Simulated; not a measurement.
# YbP (Fm-3m): phonon inputs changed, part 2 of 2

Wanted: the effect of changed and faulty phonon settings on YbP (Fm-3m).

DFT PBEsol+U, scalar-relativistic, plane waves, PAW.

So far, highest frequency on the path or at a solved wavevector (cm⁻¹): step 3 (the dispersion) 247.

**5. Test: spin polarisation on**

The change under test: spin polarisation on. A non-magnetic cell should fall back to the same result. Against the base run the input also has no q mesh and Gaussian smearing of 0.05 eV.

input.yaml reads:

```yaml
crystal:
  lattice:
    - [0.0, 2.803001871, 2.803001871]
    - [2.803001871, 0.0, 2.803001871]
    - [2.803001871, 2.803001871, 0.0]
  atoms:
    - { symbol: Yb, position: [0.5, 0.5, 0.5], spin: 1.0 }
    - { symbol: P, position: [0.0, 0.0, 0.0] }
kpoints:
  mp_grid: { grid: [16, 16, 16] }
hamiltonian:
  xc: pbesol
  hubbard: { sites: [{ species: Yb, l: f, u_eff: 6.0 }] }
scf:
  occupations: { method: gaussian, width: 0.05 }
  convergence: { dr2_threshold: 1.0e-10 }
output:
  eigenvalues: true
  populations: true
magnetization:
  spin_polarized: true
phonons:
  method: dfpt
```

Run with:

```
> dft run input.yaml --threads 8 --pin off --max-ram 14336MiB --backend cpu --events-out ev --progress --plain --runs-dir out
```

Numbers of over 12 decimals in the logs are rounded to 6 here.

Log:

```text
[...]
Crystal: 2 atoms, lattice volume = 44.045 Å³
Basis set: ecut = 420 eV, 869 PW (Γ), exchange–correlation on 54×54×54 points (8 copies of the dense FFT grid, shifted against one another)
Bands: 21, of which v1, the nominal top of the filled ones, is band 15 counted from 1 (14 counted from 0)
Symmetry: 48 space group operations
[...]
k-points: 145 of 4096
[...]
SCF 1 converged in 10 iterations: F = -14418.021408 eV  dr2 = 2.33e-12
[...]
Bands: 19, of which v1, the nominal top of the filled ones, is band 15 counted from 1 (14 counted from 0)
k-points: 349 of 4096 (irreducible under 8 space group operations, time reversal used)
[...]
Stability of the state it starts from, as read at its close in the collinear treatment: could not be told (a value of 1 − χ₀K of 0.63, by a stability probe under the symmetry group of the SCF that read it); nothing settles its magnetic order
[...]
SCF iter   1: F=—  HF=-14418.021408 eV  |F-HF|=—  |Δ(HF+E_count)|=         —  Δρ=4.31e-7 (↑4.31e-7 ↓4.31e-7)  dr2=3.22e-10  dr2_m=0.00e0  M=0.000 μB ∫|m|=0.000 μB  β_m=0.30  ethr=1.80e-7  ⟨swp⟩=4.2  Hψ=59183  notcnv=0
eigensolver tolerance schedule: the retry pair's looser diagonalisation over-reported the residual by 162625.19 of it (diagonalisation noise at an unbounded share of the residual, at the tolerance the schedule requests for it); recorded, not acted on — ethr = c·dr2/N_el stays at c = 1.0e-1
[...]
spin=Collinear: Kerker preconditioning applied to the charge; magnetization (m = ρ↑ − ρ↓) channel mixes plain (no charge-response kernel on spin).
SCF iter   2: F=—  HF=-14418.021408 eV  |F-HF|=—  |Δ(HF+E_count)|=   1.53e-7  Δρ=6.20e-7 (↑6.20e-7 ↓6.20e-7)  dr2=5.80e-10  dr2_m=0.00e0  M=0.000 μB ∫|m|=0.000 μB  β_m=0.30  ethr=1.11e-12  ⟨swp⟩=4.9  Hψ=24735  notcnv=0
[...]
SCF iter   4: F=-14418.021408 eV  HF=-14418.021408 eV  |F-HF|=9.09e-12  |Δ(HF+E_count)|=  1.82e-12  Δρ=9.16e-8 (↑9.16e-8 ↓9.16e-8)  dr2=1.35e-11  dr2_m=0.00e0  M=0.000 μB ∫|m|=0.000 μB  ethr=1.00e-12  ⟨swp⟩=8.3  Hψ=40338  notcnv=0
SCF 2 converged in 4 iterations: F = -14418.021408 eV  dr2 = 1.35e-11
[...]
SCF converged after 4 iterations
Magnetization: 0.0000 μB (14.5000 up, 14.5000 down)
Absolute magnetization: 0.0000 μB (∫|ρ↑−ρ↓|)
[...]
Per-site moments (μB) at R_I (Å): [(0.0, 1.156238), (0.0, 1.156238)]
Free energy (F): -14418.021408 eV
[...]
Internal energy: -14418.019777 eV  (E = F + TS)
E sigma→0 (E₀):  -14418.020593 eV
Entropy (-TS):   -0.001630 eV (-0.815 meV/atom)
Fermi energy:    10.444768 eV
[...]
--- Band table (eV; the first three rows and the last of 698) ---
  k-point 0 ↑: bands = [... 11 lower, 9.3964, 12.0544, 12.0544, 12.0544, 13.8518, 13.8518, 13.8518, 14.8474]
  k-point 1 ↑: bands = [... 11 lower, 9.3965, 11.6987, 11.8639, 11.8639, 13.9604, 13.9604, 13.9748, 15.0802]
  k-point 2 ↑: bands = [... 11 lower, 9.3969, 10.9884, 11.4470, 11.4470, 14.1245, 14.2205, 14.2205, 15.6853]
  k-point 348 ↓: bands = [... 11 lower, 9.4499, 9.4499, 9.4571, 9.7373, 15.2608, 15.2608, 15.8606, 18.3254]
Occupation matrices written to <dir>
[...]
ASR residual: 9.254e-5 → 0.000e0 eV/Å²; symmetrization residual: 1.253e-6 eV/Å²
  ASR residual per site (eV/Å²): 9.25e-5 3.27e-5
  Γ frequencies (cm⁻¹): 0.00 0.00 0.00 247.58 247.58 247.58
[...]
--- Löwdin populations: 2 sites ---
  site symbol       q [e]    m [muB]
     0     Yb     24.1034     0.0000
     1      P      4.8632     0.0000
  spilling = 0.001150 (of n_electrons = 29.000000)
```

Run time: 61 s. Hardware: 8 threads of Intel Xeon 6975P-C (Granite Rapids), shared host; peak memory 1.8 GiB.

This step gave:

```
sum-rule residual before enforcement                    : 9.25e-5 eV/Å²
highest optical mode at the zone centre (no LO-TO term) : 247.6 cm⁻¹
lowest optical zone-centre mode                         : 247.6 cm⁻¹
```

Patterns of degenerate modes are one choice out of their space. Modes at Γ, with each element's share of the kinetic energy:

| mode | frequency (cm⁻¹) | symmetry | Yb % | P % |
| --- | --- | --- | --- | --- |
| 1 | 0.0 | acoustic | 85 | 15 |
| 2 | 0.0 | acoustic | 85 | 15 |
| 3 | 0.0 | acoustic | 85 | 15 |
| 4 | 247.6 | T1u | 15 | 85 |
| 5 | 247.6 | T1u | 15 | 85 |
| 6 | 247.6 | T1u | 15 | 85 |

With spin polarisation on the modes at Γ move by up to 0.9 cm⁻¹.

**6. Test: shifted k mesh**

The change under test: shifted k mesh. A shifted mesh samples other points and can lower the symmetry. Against the base run the input also has a 2×2×2 q mesh.

input.yaml reads:

```yaml
crystal:
  lattice:
    - [0.0, 2.803001871, 2.803001871]
    - [2.803001871, 0.0, 2.803001871]
    - [2.803001871, 2.803001871, 0.0]
  atoms:
    - { symbol: Yb, position: [0.5, 0.5, 0.5] }
    - { symbol: P, position: [0.0, 0.0, 0.0] }
kpoints:
  mp_grid: { grid: [16, 16, 16], shift: [0.5, 0.5, 0.5] }
hamiltonian:
  xc: pbesol
  hubbard: { sites: [{ species: Yb, l: f, u_eff: 6.0 }] }
scf:
  occupations: { method: methfessel_paxton, width: 0.2 }
  convergence: { dr2_threshold: 1.0e-10 }
output:
  eigenvalues: true
phonons:
  method: dfpt
  qmesh: [2, 2, 2]
  temperatures: { t_max: 1000, t_step: 50 }
  qpath:
    path:
      - [[0.0, 0.0, 0.0], [0.5, 0.0, 0.5], [0.625, 0.25, 0.625]]
      - [[0.375, 0.375, 0.75], [0.0, 0.0, 0.0], [0.5, 0.5, 0.5], [0.5, 0.25, 0.75], [0.5, 0.0, 0.5]]
    npoints: 10
```

Log:

```text
Warning: crystal.symmetry: narrowed to the stabiliser of the k-point mesh — unitary ops 48 → 12; excluded 36 operations that carry a point of the 16×16×16 mesh (shift [0.5, 0.5, 0.5]) off the mesh (the run samples exactly the mesh kpoints.mp_grid names, as under crystal.symmetry.detect: false, and its converged state has the mesh's symmetry, not the crystal's; ε∞, the Born charges and the force constants of a linear  [...]
[...]
Crystal: 2 atoms, lattice volume = 44.045 Å³
Basis set: ecut = 420 eV, 869 PW (Γ), exchange–correlation on 54×54×54 points (8 copies of the dense FFT grid, shifted against one another)
Bands: 19, of which v1, the nominal top of the filled ones, is band 15 counted from 1 (14 counted from 0)
Symmetry: 12 space group operations
k-points: 1088 of 4096 (irreducible under 2 space group operations, time reversal used)
[...]
SCF iter  12: F=-14418.018933 eV  HF=-14418.018933 eV  |F-HF|=1.82e-12  |Δ(HF+E_count)|=  2.55e-11  S|Δr|=    0.00e0  Δρ=2.17e-7  dr2=1.28e-11  ethr=1.00e-12  ⟨swp⟩=8.8  Hψ=146377  notcnv=0
the search or the solves at the SCF's close seem to have found levels that the self-consistency loop had missed (the run counts 2). By its estimate they hold under 1e-12 electrons; where the run keeps them, the occupations were computed again with them
SCF 1 converged in 12 iterations: F = -14418.018933 eV  dr2 = 1.28e-11
[...]
SCF converged after 12 iterations
[...]
Free energy (F): -14418.018933 eV
[...]
Internal energy: -14418.019935 eV  (E = F + TS)
E sigma→0 (E₀):  -14418.019183 eV
Entropy (-TS):   0.001003 eV (0.501 meV/atom)
Fermi energy:    10.440550 eV
Step filling:    the computed levels leave a gap of 0.0000 eV = 0.0 smearing widths at the electron count; against every level under it full and every level over it empty, smearing changes F+E_penalty+E_count by +0.297 meV and its σ→0 estimate by +0.046 meV
[...]
--- Band table (eV; the first three rows and the last of 1088) ---
  k-point 0: bands = [... 11 lower, 9.3970, 11.9555, 12.0024, 12.0024, 13.8810, 13.8810, 13.8909, 14.9073]
  k-point 1: bands = [... 11 lower, 9.3959, 11.5161, 11.7384, 11.8195, 13.9449, 13.9941, 14.1334, 15.0443]
  k-point 2: bands = [... 11 lower, 9.3961, 10.8250, 11.3040, 11.4062, 14.1421, 14.1875, 14.4410, 15.5820]
  k-point 1087: bands = [... 11 lower, 9.4330, 9.4499, 9.5143, 9.5533, 15.6536, 17.1445, 17.3945, 17.4154]
Occupation matrices written to <dir>
[...]
ASR residual: 1.248e-4 → 0.000e0 eV/Å²; symmetrization residual: 5.926e-7 eV/Å²
  The mean over the crystal's operations that its state keeps, some of which do not keep the k mesh, moved the zone centre's force constants by up to 2.988e-3 eV/Å²
  ASR residual per site (eV/Å²): 1.25e-4 9.48e-5
  Γ frequencies (cm⁻¹): 0.00 0.00 0.00 245.34 245.34 245.34
--- Phonons (arbitrary-q DFPT): 4 irreducible q on the 2×2×2 mesh ---
[...]
interpolated dispersion: 62 rows × 6 modes
[...]
```

The job ended after 3.2 min (8 threads; peak memory 8.1 GiB).

This step gave:

```yaml
sum_rule_residual_before_enforcement: 1.25e-4 eV/Å²
highest_frequency_on_the_path_or_at_a_solved_wavevector: 245.3 cm⁻¹
mean_frequency: 151 cm⁻¹
debye_temperature_second_moment: 311 K
logarithmic_mean_frequency: 130 cm⁻¹
highest_optical_mode_at_the_zone_centre_no_lo_to_term: 245.3 cm⁻¹
lowest_optical_zone_centre_mode: 245.3 cm⁻¹
lowest_mode_on_the_q_mesh_acoustic_modes_at_gamma_apart: 60.39 cm⁻¹
zero_point_energy_per_atom: 28.09 meV
heat_capacity_at_300_k: 23.66 J/(mol atoms K)
vibrational_entropy_at_300_k: 37.39 J/(mol atoms K)
edges_of_the_widest_gap_between_branches_on_path_and_mesh: 116.2, 188.8 cm⁻¹
```

Frequencies (cm⁻¹) solved at each irreducible wavevector; negative means imaginary. Frequencies by wavevector, by row:

| q in reciprocal lattice units | star | mode 1 | mode 2 | mode 3 | mode 4 | mode 5 | mode 6 |
| --- | --- | --- | --- | --- | --- | --- | --- |
| 0 0 0 | 1 | 0 | 0 | 0 | 245.3 | 245.3 | 245.3 |
| 0 0 -0.5 | 3 | 100.2 | 100.2 | 116.2 | 188.8 | 200.1 | 200.1 |
| 0 -0.5 -0.5 | 3 | 60.4 | 60.4 | 94.9 | 238.4 | 238.4 | 244.8 |
| -0.5 -0.5 -0.5 | 1 | 100.2 | 100.2 | 116.2 | 188.8 | 200.1 | 200.1 |

Patterns of degenerate modes are one choice out of their space. The modes at Γ (shares of kinetic energy by element, %):

| mode | frequency (cm⁻¹) | symmetry | Yb % | P % |
| --- | --- | --- | --- | --- |
| 1 | 0.0 | acoustic | 85 | 15 |
| 2 | 0.0 | acoustic | 85 | 15 |
| 3 | 0.0 | acoustic | 85 | 15 |
| 4 | 245.3 | T1u | 15 | 85 |
| 5 | 245.3 | T1u | 15 | 85 |
| 6 | 245.3 | T1u | 15 | 85 |

With shifted k mesh the modes at Γ move by up to 1.3 cm⁻¹.

**7. Results**

* highest optical mode at the zone centre (no LO-TO term), base: 247 cm⁻¹
* lowest optical zone-centre mode, base: 247 cm⁻¹
* highest optical mode at the zone centre (no LO-TO term), spin polarisation on: 248 cm⁻¹
* lowest optical zone-centre mode, spin polarisation on: 248 cm⁻¹
* highest optical mode at the zone centre (no LO-TO term), shifted k mesh: 245 cm⁻¹
* lowest optical zone-centre mode, shifted k mesh: 245 cm⁻¹

Of the tests that ran, the largest move (1.3 cm⁻¹) comes with shifted k mesh. With finite displacements in a 3×3×3 supercell the run was refused at the start: a supercell that doesn't divide the k mesh. With spin polarisation on the modes at Γ move by up to 0.9 cm⁻¹. With shifted k mesh the modes at Γ move by up to 1.3 cm⁻¹. With no gap, or one that is small against the smearing, the frequencies hang on the k mesh and the smearing, most of all near Kohn anomalies. The base run is without spin polarisation, although the cell has an odd electron count. Spin-orbit coupling is left out, which can matter for the heavy elements here. A phonon run warned that its eigensolver left some bands unconverged in a pass. These are harmonic frequencies at zero temperature: anharmonic shifts, linewidths and thermal expansion are left out.

[Logs are printed without paths, hosts, clocks, repeated set-up lines and the standing remarks that a program may print on its own settings, such as how far it seeks lower states.]

[Hosts, paths, dates, database ids (printed as entryN), source tags and the programs' standing remarks are cut or masked in the printed files.]
